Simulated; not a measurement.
# The self-interstitial Zn_i (4-fold void) in ZnSe (F-43m) at charge 0, part 2 of 2

Aim: the structure, spin and electronic states of Zn_i (4-fold void) in ZnSe (F-43m) with charge 0. The model is a cell of 54 host atoms with 1 Zn put in.

Plane-wave PAW DFT, r2SCAN; relaxation and single points of a defect supercell.

So far: Starting point; Relaxation, r2SCAN.

### Step 3. Single point on the relaxed structure

Level of this step: plane-wave PAW DFT, r2SCAN; single point of a neutral defect supercell on the structure relaxed with r2SCAN; PAW set soft_1.

Defect states can disperse in a cell of this size, so the energy is taken again at a 2×2×2 shifted mesh, on the relaxed structure. This run also reports how far each state near the gap is spread.

The sampling is now a 2×2×2 shifted mesh.

Contents of q0.point/input.yaml:

```yaml
crystal:
  checkpoint: "../q0.relax.run"
  host: checkpoint
basis:
  ecutwfc: 500
  xc_grid: 2
hamiltonian:
  xc: r2scan
  pseudopotentials: { kind: paw, paw: { folder: soft_1 } }
kpoints:
  mp_grid: { grid: [2, 2, 2], shift: [0.5, 0.5, 0.5] }
scf:
  occupations: { method: fermi_dirac, width: 0.01 }
  max_iter: 60
output:
  forces: true
  eigenvalues: true
  charged_corrections:
    epsilon: 7.48
    static_epsilon: 10.54
    defect_position: [0.166667, 0.833333, 0.833333]
  eigenstates: { localisation: true }
  populations: true
  band_densities: [{ bands: [v1, v1] }, { bands: [c1, c1] }]
  write_density: true
  write_potential: true
  volumetric_format: npy
  elf: true
checkpoint:
  read: "../q0.relax.run"
  write: "../q0.point.run"
  compress: false
  write_wavefunctions: false
  write_every: 100000
```

The run is started by

```bash
dft run input.yaml --threads 5 --pin off --max-ram 37683MiB --backend cuda --events-out ev --progress --plain --runs-dir out
```

Numbers of over 12 decimals in the logs are rounded to 6 here.

Log:

```text
[...]
crystal.checkpoint: the structure is that of <dir>, a `relax` run, at its step 8: its result, under r2scan at a charge of 0 e; 55 atoms read, 0 with a starting moment; crystal.structure_sha256 for this input is
[...]
GPU FFT provider: cuFFT
GPU libraries: cuBLAS 13.8.2, cuFFT 12.4.0, cuSOLVER 12.3.4
Crystal: 55 atoms, lattice volume = 1227.092 Å³
Basis set: ecut = 500 eV, 30923 PW (Γ), exchange–correlation on 180×180×180 points (8 copies of the dense FFT grid, shifted against one another)
Bands: 461, of which v1, the nominal top of the filled ones, is band 384 counted from 1 (383 counted from 0)
Symmetry: 1 space group operations
[...]
k-points: 4 of 8 (time reversal used)
[...]
Stability of the state it starts from, as read at its close in the unpolarized treatment: not read negative (Ritz values of 1 − χ₀K, real part plus size of imaginary part, from 0.97 to 1.2, by its mixing steps under no symmetry)
[...]
GPU buffer pool allocated for 729000 grid points (all kernels)
[...]
SCF iter   9: F=-241070.822172 eV  HF=-241070.822172 eV  |F-HF|=2.21e-8  |Δ(HF+E_count)|=   3.84e-7  Δρ=1.60e-6  dr2=3.19e-8  dr2_τ=5.87e-10  ethr=1.30e-11  ⟨swp⟩=7.0  Hψ=12166  notcnv=0
SCF 1 converged in 9 iterations: F = -241070.822172 eV  dr2 = 3.19e-8
[...]
SCF converged after 9 iterations
Free energy (F): -241070.822172 eV
[...]
Internal energy: -241070.822170 eV  (E = F + TS)
E sigma→0 (E₀):  -241070.822171 eV
Entropy (-TS):   -0.000002 eV (-0.000 meV/atom)
Fermi energy:    8.792496 eV
[...]
--- Forces (eV/Å), atoms counted from 1 ---
  atom   1  Zn    -0.03346965    -0.02607580    -0.02510309
  atom   2  Se     0.03819900     0.03693055     0.03516844
  [... 3 atoms left out ...]
  atom   6  Se     0.23834232    -0.19476929     0.22611267
  [... 6 atoms left out ...]
  atom  13  Zn    -0.05153495    -0.05205263     0.02760949
  atom  14  Se     0.23463087     0.23685074    -0.19345394
  [... 3 atoms left out ...]
  atom  18  Se    -0.08795121    -0.08382922    -0.08640239
  [... 4 atoms left out ...]
  atom  23  Zn    -0.02673128    -0.02660667    -0.03277129
  [... 7 atoms left out ...]
  atom  31  Zn    -0.02545838    -0.03165510    -0.02623871
  [... 3 atoms left out ...]
  atom  35  Zn     0.02614044    -0.05290715    -0.05278523
  atom  36  Se    -0.19313570     0.23200362     0.23962144
  [... 18 atoms left out ...]
  atom  55  Zn    -0.07922001    -0.08247803    -0.08129435
  max |Σ_I F_I| component: 2.21e-4 eV/Å
--- Band table (eV) ---
[...]
[... further k-points left out ...]
--- Löwdin populations: 55 sites ---
  site symbol       q [e]
     0     Zn     10.7410
     1     Se     17.1078
  [... 3 atoms left out ...]
     5     Se     17.0810
  [... 6 atoms left out ...]
    12     Zn     10.7201
    13     Se     17.0810
  [... 3 atoms left out ...]
    17     Se     17.1094
  [... 4 atoms left out ...]
    22     Zn     10.7410
  [... 7 atoms left out ...]
    30     Zn     10.7410
  [... 3 atoms left out ...]
    34     Zn     10.7201
    35     Se     17.0809
  [... 18 atoms left out ...]
    54     Zn     11.5081
  spilling = 0.006933 (of n_electrons = 768.000000)
--- Band densities, each state counted as filled ---
  window                                       electrons  max residual (eV)  cut levels
  bands: [v1, v1]                               2.000000             1.0e-9           0
  bands: [c1, c1]                               2.000000             2.8e-5           0
```

The job ended after 13 s (1 × NVIDIA H100 80GB HBM3 with 5 threads of AMD EPYC 7R13 (Zen 3), shared host; peak memory 2.9 GiB).

Under r2SCAN at a 2×2×2 shifted mesh the largest force component on this structure is 0.24 eV/Å, so it isn't at rest in these settings.

From eigenstates.tsv, first k-point; energies on the run's zero. The participation number counts the atoms that a state is spread over, of 55; bands count from 0.

| spin | band | energy (eV) | occupation | participation | largest share on | share |
| --- | --- | --- | --- | --- | --- | --- |
| both | 378 | 5.736 | 2.00 | 35.6 | Se10 | 0.05 |
| both | 379 | 5.930 | 2.00 | 43.0 | Se36 | 0.04 |
| both | 380 | 5.930 | 2.00 | 43.0 | Se14 | 0.03 |
| both | 381 | 6.346 | 2.00 | 41.4 | Se36 | 0.04 |
| both | 382 | 6.346 | 2.00 | 41.4 | Se14 | 0.04 |
| both | 383 | 8.142 | 2.00 | 9.9 | Zn55 | 0.25 |
| both | 384 | 8.903 | 0.00 | 50.1 | Zn55 | 0.03 |
| both | 385 | 9.536 | 0.00 | 48.4 | Zn17 | 0.04 |
| both | 386 | 9.651 | 0.00 | 47.3 | Zn17 | 0.05 |
| both | 387 | 9.740 | 0.00 | 23.6 | Zn31 | 0.11 |
| both | 388 | 9.740 | 0.00 | 23.6 | Zn23 | 0.09 |

Under r2SCAN at the first k-point of a 2×2×2 shifted mesh, the highest filled state is spread over 10 of 55 atoms, and the lowest empty one, 0.76 eV above it, is spread over 50 of 55 atoms.

Valence electrons by atom (Löwdin), nearest atoms first, with the excess over far atoms of the same element, which can also hold differences between inequivalent host sites (the log counts sites from 0):

| atom | distance from the centre (Å) | electrons | excess |
| --- | --- | --- | --- |
| Zn55 | 0.22 | 11.508 | 0.797 |
| Se18 | 2.44 | 17.109 | 0.001 |
| Se14 | 2.67 | 17.081 | -0.027 |
| Se36 | 2.67 | 17.081 | -0.027 |
| Se6 | 2.68 | 17.081 | -0.027 |
| Zn31 | 2.80 | 10.741 | 0.029 |
| Zn1 | 2.81 | 10.741 | 0.029 |
| Zn23 | 2.81 | 10.741 | 0.029 |

Smooth density of the highest filled band in the ac plane at fractional y = 0.833, through the centre, with atoms of Zn within 0.45 Å of it.

Ten even steps from '0' (0.00 Å⁻³) to '9' (0.11 Å⁻³), each cell a mean:
```
0000111000000000000000000000000000
0124444321000000000000000000000000
0135434552000000000000000000000000
0024359453100000000000000000000000
0001333344100000000000000000000000
0100124553001110000000000000000000
0011001221001221000000000000000000
0000000000000110000000000000000000
0000000000000000000000000000000000
0000000000000000000000000000000000
0000000000000000000000000000000000
0000000000000000000000000000000000
0000000000000000000000000000000000
0000000000000000000000000000000000
0000000000000000000000000000000000
0000000000000000000000000000000000
0000000000000000000000000000000000
0000000000000000000000000000000000
0000000000000000000000000000000000
0000000000000000000000000000000000
0000000000000000000000000000000000
1111000000000000000000000000000000
1221000000000000000000000000000000
0000000000000000000000000000000000
```
Columns run along a (12.0 Å), rows up along c (12.0 Å). Atoms in or near the plane, at fractional coordinates: Zn at (0.17, 0.84).

Smooth density of the lowest empty band in the ac plane at fractional y = 0.833, through the centre, with atoms of Zn within 0.45 Å of it.

Values in units of 1e-3 Å⁻³, 13 rows by 16 columns, each cell a mean:
```
1.8 3.2 3.4 2.0 1.4 0.9 0.6 0.7 0.6 1.1 0.9 0.6 0.6 0.6 1.8 2.3
2.0 4.9 6.7 4.9 2.5 0.9 0.5 0.3 0.3 0.6 0.6 0.4 0.3 0.3 0.9 1.4
1.5 2.8 5.9 5.8 4.3 1.3 0.8 0.6 0.3 0.4 1.1 0.9 0.4 0.3 0.5 1.3
3.7 2.8 1.8 3.7 2.9 1.0 2.6 2.7 1.1 0.5 1.0 2.3 1.0 0.5 0.7 1.1
1.2 2.2 1.1 1.5 2.3 0.9 1.8 4.1 2.3 1.4 0.9 0.8 0.8 0.4 1.1 1.3
0.9 0.5 0.5 0.9 1.8 1.7 0.8 1.0 1.2 1.0 1.0 0.7 0.4 0.4 0.7 1.1
0.5 0.4 0.3 0.3 0.5 0.8 0.6 0.3 0.4 0.5 0.5 0.5 0.4 0.4 0.4 0.4
1.6 1.3 0.3 0.3 0.5 1.8 2.4 0.8 0.4 0.4 1.0 1.6 0.8 0.4 0.5 0.6
1.0 2.0 0.8 0.5 0.7 0.8 2.0 1.3 0.9 1.2 0.6 1.0 1.2 0.5 0.9 0.9
0.8 0.4 0.5 0.6 1.1 0.9 0.4 0.4 0.7 1.5 1.4 0.6 0.5 0.5 1.0 1.4
2.0 0.7 0.3 0.3 0.6 0.7 0.5 0.4 0.4 0.6 0.9 0.7 0.3 0.4 1.1 2.5
4.4 1.8 0.6 0.3 0.5 1.6 1.5 0.5 0.4 0.4 1.2 2.1 0.8 0.4 0.8 2.9
1.1 1.5 0.7 0.7 0.7 1.0 2.3 1.3 0.6 0.7 0.7 2.5 1.6 0.7 1.3 0.9
```
Columns run along a (12.0 Å), rows up along c (12.0 Å). Atoms in or near the plane, at fractional coordinates: Zn at (0.17, 0.84).

Electrostatic potential energy in the ac plane at fractional y = 0.833, through the centre, with atoms of Zn within 0.45 Å of it. With pseudopotentials it is smooth inside the atoms' cores, unlike the true potential.

Values in eV, 13 rows by 16 columns, each cell a mean:
```
10  6  4  9 10 10  9  9 10 10 10  9  8 10 11 10
10  0 -9 -5  8 10 11 11 11 11 10 11 11 11 11 10
 4  5 -5 -9  1  8  8 11 12 11  7  5 10 11 11  9
-4 -5  7  7  8  6 -2  5 11 11  6 -7  0 10 11  9
 8  4  8 10 10 10  6  6 10 11 10  7  5  9 11 10
11 11 11 11 11 11 11 11 11 11 11 11 11 11 11 11
 8 10 11 11 10  8 10 11 12 11  9  9 11 12 11  9
-4 -1  9 11 10  0 -3  8 11 11  4 -5  4 11 11  8
 5  0  7 11 10  7 -1  5 10 11  9  1  1  9 11 10
11 10 11 11 10 11 10 10 11 10 10 11 10 11 11 11
10 11 12 11 11 10 11 11 11 11 10 10 11 12 11 10
 0  5 11 11 10  2  2 10 11 11  5  0  8 11 11  8
 4  2  9 11 10  4 -5  4 10 11  8 -4  0 10 11 10
```
Columns run along a (12.0 Å; values clipped at the 3rd and 97th percentile), rows up along c (12.0 Å). Atoms in or near the plane, at fractional coordinates: Zn at (0.17, 0.84).

From the caveats of place-levels on the r2SCAN run of this state at a 2×2×2 shifted mesh, each cut to its opening words:

- charge 0: a band-filling correction moves a carrier to the host's band edge, which changes its energy by -0.089 eV
- charge 0: its alignment with the host at atomic sites is doubtful: the mean over the far sites moves by +0.0651 eV from their farther parts to their nearer, more than [...]

### Step 4. What came out

- charge: 0
- total moment: none, the run has no spin polarisation
- energy gained in the first finished relaxation of this state as set up: 0.88 eV, from the start as set up
- largest displacement from the places given at the start: 0.22 Å
- neighbours of Zn55: Se 2.61, Se 2.61, Se 2.61, Se 2.66, Zn 2.68, Zn 2.68, Zn 2.69 Å
- highest filled state at the first k-point: spread over 10 of 55 atoms
- lowest empty state at the first k-point: 0.76 eV above it, spread over 50 of 55 atoms

At charge 0 the cell relaxes by 0.88 eV from its start (a figure that depends in part on that start) in its first finished relaxation; after the last one (r2SCAN) atoms stand up to 0.22 Å from the places given at the start; at the first k-point the highest filled state is spread over 10 of 55 atoms and the lowest empty one lies 0.76 eV above it. place-levels (r2SCAN) holds charge 0 at 0 μB (lowest) and 2 μB (0.73 eV over the lowest), and puts (+1/0) at 2.01 eV (with band filling) (no change of the lowest state) and (0/−1) at 1.86 eV (with band filling) (no change of the lowest state) above the valence top, with a gap of 1.86 eV. The energy fell by 0.876 eV from the randomly displaced start; against the sites as typed, Se36 ends farthest off, by 0.22 Å, once the mean shift is taken out. Under r2SCAN at a 2×2×2 shifted mesh, the place-levels run that reads this state adds a band-filling term of -0.09 eV, which it does where it finds carriers beyond a band edge of the host. Limits: r2SCAN makes the gap too small and tends to spread out bound carriers; force components of up to 0.24 eV/Å remain in a run at the final settings.

[Logs are printed without paths, hosts, clocks, repeated set-up lines and the standing remarks that a program may print on its own settings, such as how far it seeks lower states.]

[Hosts, paths, dates, database ids (printed as entryN), source tags and the programs' standing remarks are cut or masked in the printed files.]

[A defect's name tells the site on which it was built; relaxed atoms can leave that site.]

[For some hosts the program warned that the k-mesh of the response run may be too coarse for force constants and the static dielectric constant; such warnings are not shown here.]
